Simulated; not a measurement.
**TePb (Fm-3m) under uniaxial strain along [110]**

Wanted: the shifts of the zone-centre modes of TePb (Fm-3m) with strain.

Program: an electronic-structure code. Level of theory: DFT PBE, scalar-relativistic, plane waves, PAW; PAW set soft_1. Results are calculated unless marked as measured.

**1. The starting structure**

It takes space group Fm-3m (No. 225, cubic). The conventional cell has a = 6.462 Å, b = 6.462 Å, c = 6.462 Å, α = 90.00°, β = 90.00°, γ = 90.00°. Nearest to Te lie 6 Pb at 3.23 Å. Nearest to Pb lie 6 Te at 3.23 Å. Farther neighbours and most contacts between anions are not listed.

**2. Relaxation**

The cell and atoms are relaxed, since residual forces and stress would shift the frequencies.

input.yaml reads:

```yaml
crystal:
  lattice:
    - [0.0, 3.231, 3.231]
    - [3.231, 0.0, 3.231]
    - [3.231, 3.231, 0.0]
  atoms:
    - { symbol: Te, position: [0.5, 0.5, 0.5] }
    - { symbol: Pb, position: [0.0, 0.0, 0.0] }
kpoints:
  mp_grid: { grid: [8, 8, 8] }
hamiltonian:
  xc: pbe
  pseudopotentials: { kind: paw, paw: { folder: soft_1 } }
scf:
  occupations: { method: gaussian, width: 0.02 }
output:
  forces: true
  stress: true
  eigenvalues: true
  write_density: true
  write_potential: true
  elf: true
  volumetric_format: npy
relax:
  adjacent_minimum: "off"
  f_tol: 0.005
  max_steps: 80
  cell: { stress_tol: 0.05 }
```

Started as:

```bash
> dft run input.yaml --threads 4 --pin off --max-ram 10240MiB --backend cpu --events-out ev --progress --plain --runs-dir out
```

Numbers of over 12 decimals in the logs are rounded to 6 here.

Log:

```text
Engine: dft, aarch64-unknown-linux-gnu
Pseudopotentials: kind: paw
Pseudopotential: Te, paw, valence charge 16, recommended cutoff 420 eV (normal), soft_1/Te.paw
Pseudopotential: Pb, paw, valence charge 14, recommended cutoff 420 eV (normal), soft_1/Pb.paw
Functional definition: PBE
  parameter kappa = 0.804
  parameter beta = 0.066725
  exchange = pbe_x(kappa = kappa, mu = beta*pi^2/3)
  correlation = pbe_c(beta = beta)
Crystal: 2 atoms, lattice volume = 67.459 Å³
Basis set: ecut = 420 eV, 1363 PW (Γ), exchange–correlation on 64×64×64 points (8 copies of the dense FFT grid, shifted against one another)
Bands: 19, of which v1, the nominal top of the filled ones, is band 15 counted from 1 (14 counted from 0)
Symmetry: 48 space group operations
Space group: Fm-3m (ITA 225), of the structure as read, at distance tolerance 4.1e-5 Å
k-points: 29 of 512
Non-local potential: Te, projectors of the file, l = 0: 2, l = 1: 2, l = 2: 2, l = 3: 1
Non-local potential: Pb, projectors of the file, l = 0: 2, l = 1: 2, l = 2: 2, l = 3: 1
PAW form: soft (Blöchl's): semilocal exchange-correlation on the pseudo side does not see the compensation charge
PAW one-centre angular grid: Te, 590 points (default); XC on 64 Gauss nodes
PAW one-centre angular grid: Pb, 590 points (default); XC on 64 Gauss nodes
Initial density: superposition of atomic densities (chi_scale 0.1, normalization cell, long waves kept (reshape's long-wave potential 0.00 eV rms))
Initial wavefunctions: pseudopotential atomic-orbital guess
Functional: x = pbe(κ = 0.804, μ = 0.219515), c = pbe(β = 0.066725)
SCF iter   1: F=—  HF=-18890.072273 eV  |F-HF|=—  |Δ(HF+E_count)|=         —  Δρ=2.54e-2  dr2=1.23e0  ethr=3.10e-3  ⟨swp⟩=7.8  Hψ=3180  notcnv=0
preconditioner: auto → none  [insulator: Δε(μ)=0.986 eV  Ē_g=14.256 eV  σ=0.020 eV  W_gap=1.00  n_scr=14 (ndim 8)  ℏωp=20.2 eV  f_vac=0.000  D(μ)=0.00/eV (n_scr^D=0)  ε∞_Penn≈3.0]
SCF iter   2: F=—  HF=-18889.708523 eV  |F-HF|=—  |Δ(HF+E_count)|=   3.64e-1  Δρ=8.85e-3  dr2=8.87e-2  ethr=3.10e-3  ⟨swp⟩=3.7  Hψ=1304  notcnv=0
SCF iter   3: F=—  HF=-18889.677529 eV  |F-HF|=—  |Δ(HF+E_count)|=   3.10e-2  Δρ=3.61e-3  dr2=6.64e-3  ethr=2.96e-4  ⟨swp⟩=3.2  Hψ=1369  notcnv=0
SCF iter   4: F=—  HF=-18889.678638 eV  |F-HF|=—  |Δ(HF+E_count)|=   1.11e-3  Δρ=6.49e-4  dr2=2.54e-4  ethr=2.21e-5  ⟨swp⟩=2.1  Hψ=767  notcnv=0
SCF iter   5: F=—  HF=-18889.678693 eV  |F-HF|=—  |Δ(HF+E_count)|=   5.47e-5  Δρ=9.47e-5  dr2=6.51e-6  ethr=8.47e-7  ⟨swp⟩=2.7  Hψ=943  notcnv=0
SCF iter   6: F=—  HF=-18889.678699 eV  |F-HF|=—  |Δ(HF+E_count)|=   6.06e-6  Δρ=2.27e-5  dr2=2.62e-7  ethr=2.17e-8  ⟨swp⟩=2.0  Hψ=854  notcnv=0
SCF iter   7: F=-18889.678700 eV  HF=-18889.678700 eV  |F-HF|=4.94e-9  |Δ(HF+E_count)|=   3.67e-7  Δρ=3.85e-6  dr2=7.74e-9  ethr=3.33e-10  ⟨swp⟩=11.4  Hψ=4340  notcnv=0
SCF 1 converged in 7 iterations: F = -18889.678700 eV  dr2 = 7.74e-9
  greatest PAW one-centre occupation: 0.998 electrons in one spin orbital (limit 2), on the Te atom at site 0 (counted from 0), in its partial waves of l = 2
relax step   1: F+E_penalty+E_count = -18889.67869958 eV  Δ(F+E_penalty+E_count) = +0.000e0 eV  max|allowed force component| = 6.508e-30 eV/Å  Δτ_max = 0.0000 Å  P = +2.143 GPa  Ω = 67.459 Å³  (7 SCF iters, dr2 threshold 1.00e-7 eV, accepted)
Crystal: 2 atoms, lattice volume = 71.874 Å³
Basis set: ecut = 420 eV, 1411 PW (Γ), exchange–correlation on 64×64×64 points (8 copies of the dense FFT grid, shifted against one another)
Initial density: handed on by an earlier stage of this run
Initial wavefunctions: those handed on with the density
iter 1 solved again at ethr=3.44e-6 eV; its pass at ethr=3.10e-3 eV (dr2=1.03e-3 eV) is discarded
SCF iter   1: F=—  HF=-18889.698264 eV  |F-HF|=—  |Δ(HF+E_count)|=         —  Δρ=9.43e-4  dr2=8.59e-4  ethr=3.44e-6  ⟨swp⟩=3.0  Hψ=4455  notcnv=0
preconditioner: auto → none  [insulator: Δε(μ)=0.863 eV  Ē_g=14.543 eV  σ=0.020 eV  W_gap=1.00  n_scr=14 (ndim 8)  ℏωp=19.6 eV  f_vac=0.027  D(μ)=0.00/eV (n_scr^D=0)  ε∞_Penn≈2.8]
SCF iter   2: F=—  HF=-18889.698355 eV  |F-HF|=—  |Δ(HF+E_count)|=   9.06e-5  Δρ=4.47e-4  dr2=1.91e-4  ethr=2.86e-6  ⟨swp⟩=1.4  Hψ=564  notcnv=0
SCF iter   3: F=—  HF=-18889.698455 eV  |F-HF|=—  |Δ(HF+E_count)|=   1.00e-4  Δρ=1.71e-4  dr2=4.59e-5  ethr=6.38e-7  ⟨swp⟩=3.0  Hψ=935  notcnv=0
SCF iter   4: F=—  HF=-18889.698444 eV  |F-HF|=—  |Δ(HF+E_count)|=   1.15e-5  Δρ=3.92e-5  dr2=1.08e-6  ethr=1.53e-7  ⟨swp⟩=2.6  Hψ=879  notcnv=0
SCF iter   5: F=-18889.698444 eV  HF=-18889.698444 eV  |F-HF|=2.89e-8  |Δ(HF+E_count)|=   4.15e-7  Δρ=8.70e-6  dr2=3.30e-8  ethr=6.67e-10  ⟨swp⟩=12.3  Hψ=4306  notcnv=0
SCF 2 converged in 5 iterations: F = -18889.698444 eV  dr2 = 3.30e-8
relax step   2: F+E_penalty+E_count = -18889.69844427 eV  Δ(F+E_penalty+E_count) = -1.974e-2 eV  max|allowed force component| = 1.525e-29 eV/Å  Δτ_max = 0.0000 Å  P = -0.510 GPa  Ω = 71.874 Å³  energy of the carried Pulay correction = -6.504e-4 eV  (5 SCF iters, dr2 threshold 2.00e-7 eV, accepted)
Crystal: 2 atoms, lattice volume = 70.982 Å³
iter 1 solved again at ethr=2.39e-7 eV; its pass at ethr=3.10e-3 eV (dr2=7.18e-5 eV) is discarded
SCF iter   1: F=—  HF=-18889.700124 eV  |F-HF|=—  |Δ(HF+E_count)|=         —  Δρ=1.79e-4  dr2=3.02e-5  ethr=2.39e-7  ⟨swp⟩=3.0  Hψ=3895  notcnv=0
preconditioner: auto → none  [insulator: Δε(μ)=0.836 eV  Ē_g=14.582 eV  σ=0.020 eV  W_gap=1.00  n_scr=14 (ndim 8)  ℏωp=19.7 eV  f_vac=0.019  D(μ)=0.00/eV (n_scr^D=0)  ε∞_Penn≈2.8]
SCF iter   2: F=—  HF=-18889.700128 eV  |F-HF|=—  |Δ(HF+E_count)|=   3.62e-6  Δρ=8.44e-5  dr2=6.54e-6  ethr=1.01e-7  ⟨swp⟩=1.1  Hψ=553  notcnv=0
SCF iter   3: F=—  HF=-18889.700130 eV  |F-HF|=—  |Δ(HF+E_count)|=   2.60e-6  Δρ=2.94e-5  dr2=1.23e-6  ethr=2.18e-8  ⟨swp⟩=2.9  Hψ=968  notcnv=0
SCF iter   4: F=-18889.700130 eV  HF=-18889.700130 eV  |F-HF|=2.44e-9  |Δ(HF+E_count)|=   3.12e-7  Δρ=8.06e-6  dr2=4.61e-8  ethr=6.67e-10  ⟨swp⟩=8.1  Hψ=4251  notcnv=0
SCF 3 converged in 4 iterations: F = -18889.700130 eV  dr2 = 4.61e-8
relax step   3: F+E_penalty+E_count = -18889.70013015 eV  Δ(F+E_penalty+E_count) = -1.686e-3 eV  max|allowed force component| = 9.861e-30 eV/Å  Δτ_max = 0.0000 Å  P = -0.045 GPa  Ω = 70.982 Å³  energy of the carried Pulay correction = -5.244e-4 eV  (4 SCF iters, dr2 threshold 2.00e-7 eV, accepted)
Initial wavefunctions: pseudopotential atomic-orbital guess (no wavefunctions were taken with the density)
iter 1 solved again at ethr=2.93e-7 eV; its pass at ethr=3.10e-3 eV (dr2=8.80e-5 eV) is discarded
SCF iter   1: F=—  HF=-18889.700555 eV  |F-HF|=—  |Δ(HF+E_count)|=         —  Δρ=9.92e-5  dr2=6.61e-7  ethr=2.93e-7  ⟨swp⟩=3.3  Hψ=4758  notcnv=0
preconditioner: auto → none  [insulator: Δε(μ)=0.837 eV  Ē_g=14.581 eV  σ=0.020 eV  W_gap=1.00  n_scr=14 (ndim 8)  ℏωp=19.7 eV  f_vac=0.019  D(μ)=0.00/eV (n_scr^D=0)  ε∞_Penn≈2.8]
SCF iter   2: F=—  HF=-18889.700620 eV  |F-HF|=—  |Δ(HF+E_count)|=   6.53e-5  Δρ=4.80e-5  dr2=1.16e-7  ethr=2.20e-9  ⟨swp⟩=2.0  Hψ=986  notcnv=0
SCF iter   3: F=—  HF=-18889.700640 eV  |F-HF|=—  |Δ(HF+E_count)|=   1.97e-5  Δρ=1.26e-5  dr2=1.13e-8  ethr=3.85e-10  ⟨swp⟩=3.0  Hψ=986  notcnv=0
SCF iter   4: F=—  HF=-18889.700641 eV  |F-HF|=—  |Δ(HF+E_count)|=   1.40e-6  Δρ=1.81e-6  dr2=2.29e-9  ethr=3.76e-11  ⟨swp⟩=2.0  Hψ=841  notcnv=0
SCF iter   5: F=—  HF=-18889.700641 eV  |F-HF|=—  |Δ(HF+E_count)|=   1.37e-8  Δρ=5.42e-7  dr2=5.77e-11  ethr=7.64e-12  ⟨swp⟩=2.4  Hψ=831  notcnv=0
SCF iter   6: F=-18889.700641 eV  HF=-18889.700641 eV  |F-HF|=3.64e-12  |Δ(HF+E_count)|=  9.93e-10  Δρ=4.10e-8  dr2=5.24e-13  ethr=1.00e-12  ⟨swp⟩=7.0  Hψ=2845  notcnv=0
SCF 4 converged in 6 iterations: F = -18889.700641 eV  dr2 = 5.24e-13
relax step   4: F+E_penalty+E_count = -18889.70064095 eV  Δ(F+E_penalty+E_count) = -5.108e-4 eV  max|allowed force component| = 8.677e-30 eV/Å  Δτ_max = 0.0000 Å  P = -0.047 GPa  Ω = 70.982 Å³  stress off target by 4.75e-2 GPa  SCF on the basis re-selected at this cell (its energy is not comparable with the rows above)  (6 SCF iters)
basis re-selected at this cell: Δ(F+E_penalty+E_count) = -5.108e-4 eV, ΔP = -0.003 GPa vs the last step (what re-selecting the basis moved, of the pressure what is left beyond the Pulay correction that the steps carried, after the strain that the cell walked since its last selection, with what the two solves' SCF thresholds leave and, on support functions, any second-order correction that the steps lacked; it is no m [...]
SCF converged after 6 iterations
Free energy (F): -18889.700641 eV
Harris-Foulkes:  -18889.700641 eV  (|F-HF|=3.64e-12)
Internal energy: -18889.700641 eV  (E = F + TS)
E sigma→0 (E₀):  -18889.700641 eV
Fermi energy:    8.396567 eV
--- Per-component energies (eV) ---
  E_band       = -333.077929
  E_kinetic    = 463.139445
  E_local      = -2791.544668  (includes V_loc(G=0)·N_el)
  E_nonlocal   = 371.318901
  E_hartree    = 1263.719570
  E_xc         = -328.126220
  E_vxc        = -239.505807  (∫ρ·V_xc dr)
  E_paw        = -15063.288587  (= ΣΔE_a)
  E_vpaw       = -663.925004  (= ΣTr[D̂ρ^β])
  E_aug_tail   = 0.000081  (compensation charges beyond the density's cutoff)
  E_ewald      = -2804.919163
  E_smearing   = -0.000000  (= −TS)
  E_closure    = 0.000000  (closes the sum)
  Σ components = -18889.700641   (vs F -18889.700641, Δ=0.00e0)
--- Forces (eV/Å), atoms counted from 1 ---
  atom   1  Te     0.00000000    -0.00000000     0.00000000
  atom   2  Pb    -0.00000000     0.00000000     0.00000000
  max |Σ_I F_I| component: 1.63e-29 eV/Å
--- Stress (GPa, compression-positive) ---
       -0.047468      -0.000000      -0.000000
       -0.000000      -0.047468      -0.000000
       -0.000000      -0.000000      -0.047468
  P = ⅓ Tr σ = -0.0475 GPa (-0.475 kbar)
--- Band table (eV; the first three rows and the last of 29) ---
  k-point 0: bands = [... 11 lower, 2.2627, 6.8285, 6.8285, 6.8285, 12.0068, 12.0068, 12.0068, 13.9188]
  k-point 1: bands = [... 11 lower, 1.8967, 6.8659, 6.8659, 7.0196, 11.2707, 11.4583, 11.4583, 13.7636]
  k-point 2: bands = [... 11 lower, 1.0468, 6.9813, 6.9813, 7.3954, 10.1362, 10.4927, 10.4927, 14.0471]
  k-point 28: bands = [... 11 lower, 0.1778, 4.5523, 4.5523, 7.7046, 9.7113, 13.1888, 13.1888, 14.7381]
--- Relaxed structure (3 steps of the walk, 3 accepted, 1 SCFs on fresh bases) ---
  F+E_penalty+E_count = -18889.70064095 eV   max|allowed force component| = 8.677e-30 eV/Å   (the final SCF, on the basis selected at the relaxed cell)
  cell:  # Å, volume = 70.9820 Å³
    - [0, 3.286291, 3.286291]
    - [3.286291, 0, 3.286291]
    - [3.286291, 3.286291, 0]
  atoms:
    - { symbol: Te, position: [0.5, 0.5, 0.5] }
    - { symbol: Pb, position: [0, 0, 0] }
```

The job ended after 2.6 s (4 threads of Arm Neoverse V2, shared host; peak memory 0.37 GiB).

Step by step:

```csv
step,energy less that of the first step (eV),largest force component (eV/Å),pressure (GPa),volume (Å³)
1,0.0000,0.0000,2.14,67.46
2,-0.0197,0.0000,-0.51,71.87
3,-0.0214,0.0000,-0.04,70.98
4*,-0.0219,0.0000,-0.05,70.98
```

Relaxation steps marked * repeat the geometry before them on a plane-wave basis chosen anew for their cell, so energy and pressure can jump there.

The run keeps the 48 symmetry operations that it works with, so distortions that break them were not tested.

```csv
"conventional cell, symmetrised",before,after,change
a (Å),6.462,6.573,+1.7 %
b (Å),6.462,6.573,+1.7 %
c (Å),6.462,6.573,+1.7 %
volume (Å³/atom),33.73,35.49,+5.2 %
```

Final coordinates:

```xyz
2
Lattice="0.0000 3.2863 3.2863 3.2863 0.0000 3.2863 3.2863 3.2863 0.0000" Properties=species:S:1:pos:R:3 pbc="T T T"
Te    3.2863    3.2863    3.2863
Pb    0.0000    0.0000    0.0000
```

This step gave:

```yaml
pressure: -0.04747 GPa
gap_on_the_k_mesh: 0.8368 eV
volume_per_atom: 35.49 Å³
```

Electrostatic potential energy in the ac plane of the conventional cell at fractional y = 0.000, with atoms of Te and Pb within 0.2 Å of it. With pseudopotentials it is smooth inside the atoms' cores, unlike the true potential.

Values in eV, 10 rows by 16 columns, each cell a mean:
```
-31 -31  -8   7   9   2 -19  -9  -4 -19  -6   8   9   1 -24 -32
 -7   0   7  10  11  10   4  -4  -6   1   8  11  11   9   3  -5
  8   9  11  12  12  11   9   8   8   9  10  11  12  11  10   8
-14  -7   6  10  10   7  -3 -15 -17  -8   5   9  11   8  -1 -12
  6 -16 -10   7   8  -1 -29 -31 -29 -33 -11   6   9   0 -21   0
 -4 -19  -6   8   9   1 -24 -32 -31 -31  -8   7   9   2 -19  -9
 -6   1   8  11  11   9   3  -5  -7   0   7  10  11  10   4  -4
  8   9  10  11  12  11  10   8   8   9  11  12  12  11   9   8
-17  -8   5   9  11   8  -1 -12 -14  -7   6  10  10   7  -3 -15
-29 -33 -11   6   9   0 -21   0   6 -16 -10   7   8  -1 -29 -31
```
Columns run along a (6.6 Å; values clipped at the 3rd and 97th percentile), rows up along c (6.6 Å), edges of the conventional cell, whose origin can differ from the input's. Atoms in or near the plane, at fractional coordinates: Te at (0.50, 0.00), Te at (0.00, 0.50), Pb at (0.00, 0.00), Pb at (0.50, 0.50).

ELF in the ac plane of the conventional cell at fractional y = 0.000, with atoms of Te and Pb within 0.2 Å of it. It is the smooth field of the valence electrons, not physical close to the nuclei.

Ten even steps from '_' (0.02) to '@' (0.64), each cell a mean:
```
__--**====@@%%==..__::##@@**==++++..
==****----%%@@##==--++%%@@++--++**++
**++==::::**@@@@%%%%@@@@%%--::--++++
==--::....--**%%@@@@%%##==....::--==
****==::__..::--======--..__..--++**
@@@@@@**::..::--======--....==%%@@@@
**##@@@@==::==********++----##@@%%##
..==##@@**--++**--::==**====%%@@++::
__..**@@**==**==____::**====@@%%--__
__::##@@**==++++..__--**====@@%%==..
--++%%@@++--++**++==****----%%@@##==
%%@@@@%%--::--++++**++==::::**@@@@%%
@@%%##==....::--====--::....--**%%@@
====--..__..--++******==::__..::--==
====--....==%%@@@@@@@@@@**::..::--==
****++----##@@%%##**##@@@@==::==****
::==**====%%@@++::..==##@@**--++**--
__::**====@@%%--____..**@@**==**==__
```
Columns run along a (6.6 Å), rows up along c (6.6 Å), edges of the conventional cell, whose origin can differ from the input's. Atoms in or near the plane, at fractional coordinates: Te at (0.50, 0.00), Te at (0.00, 0.50), Pb at (0.00, 0.00), Pb at (0.50, 0.50).

Valence density in the ac plane of the conventional cell at fractional y = 0.000, with atoms of Te and Pb within 0.2 Å of it. It is the smooth field of the valence electrons, not physical close to the nuclei.

Ten steps, logarithmic in the rise over the least value, from '0' (0 e/Å³) to '9' (16 e/Å³), each cell a mean:
```
864211368974211367
653101246653111246
321000123321100123
110000011111000011
110000001110000011
221000012211000112
432100134542101134
863211256764111257
984211368875211369
974211367864211368
653111246653101246
321100123321000123
111000011110000011
110000011110000001
211000112221000012
542101134432100134
764111257863211256
875211369984211368
```
Columns run along a (6.6 Å), rows up along c (6.6 Å), edges of the conventional cell, whose origin can differ from the input's. Atoms in or near the plane, at fractional coordinates: Te at (0.50, 0.00), Te at (0.00, 0.50), Pb at (0.00, 0.00), Pb at (0.50, 0.50).

In this step the volume went from 33.73 to 35.49 Å³/atom.

**3. Tight relaxation**

A first tight relaxation and response on 8×8×8 k points, not shown, drew a warning on the mesh, so the tight relaxation is repeated on 16×16×16 points.

input.yaml reads:

```yaml
crystal:
  lattice:
    - [0.0, 3.2847099163, 3.2847099163]
    - [3.2847099163, 0.0, 3.2847099163]
    - [3.2847099163, 3.2847099163, 0.0]
  atoms:
    - { symbol: Te, position: [0.5, 0.5, 0.5] }
    - { symbol: Pb, position: [0.0, 0.0, 0.0] }
kpoints:
  mp_grid: { grid: [16, 16, 16] }
hamiltonian:
  xc: pbe
  pseudopotentials: { kind: paw, paw: { folder: soft_1 } }
scf:
  occupations: { method: fixed }
output:
  forces: true
  stress: true
  eigenvalues: true
relax:
  adjacent_minimum: "off"
  f_tol: 0.001
  max_steps: 60
  cell: { stress_tol: 0.01 }
```

Log:

```text
[...]
Crystal: 2 atoms, lattice volume = 70.880 Å³
Basis set: ecut = 420 eV, 1411 PW (Γ), exchange–correlation on 64×64×64 points (8 copies of the dense FFT grid, shifted against one another)
Bands: 19, of which v1, the nominal top of the filled ones, is band 15 counted from 1 (14 counted from 0)
Symmetry: 48 space group operations
[...]
k-points: 145 of 4096
[...]
k-point 144: bands = [... 11 lower, 0.1956, 4.5647, 4.5647, 7.7243, 9.7323, 13.2122, 13.2122, 14.7627]
--- Relaxed structure (1 steps of the walk, 1 accepted, 1 SCFs on fresh bases) ---
[...]
cell:  # Å, volume = 70.8796 Å³
    - [0.0, 3.2847099163, 3.2847099163]
    - [3.2847099163, 0.0, 3.2847099163]
    - [3.2847099163, 3.2847099163, 0.0]
  atoms:
    - { symbol: Te, position: [0.500000, 0.500000, 0.500000] }
    - { symbol: Pb, position: [0.0, 0.0, 0.0] }
[key lines of the parts left out:]
SCF converged after 6 iterations
Free energy (F): -18889.700690 eV
Fermi energy:    8.000306 eV
P = ⅓ Tr σ = 0.0045 GPa (0.045 kbar)
```

Run time: 5.9 s. Hardware: 4 threads; peak memory 0.48 GiB.

Little changed from the start: no atom moved by 0.005 Å and no cell edge by 0.1 %.

Numbers from this step:

| Quantity | Value |
| --- | --- |
| pressure | 0.004473 GPa |
| gap on the k-mesh | 0.8344 eV |
| volume per atom | 35.44 Å³ |

The forces vanish by symmetry and the pressure is 0.004 GPa, within the tolerances set. The cell now holds 35.44 Å³/atom.

(Continued in part 2 of 3.)

[Logs are printed without paths, hosts, clocks, repeated set-up lines and the standing remarks that a program may print on its own settings, such as how far it seeks lower states.]

[Hosts, paths, dates, database ids (printed as entryN), source tags and the programs' standing remarks are cut or masked in the printed files.]
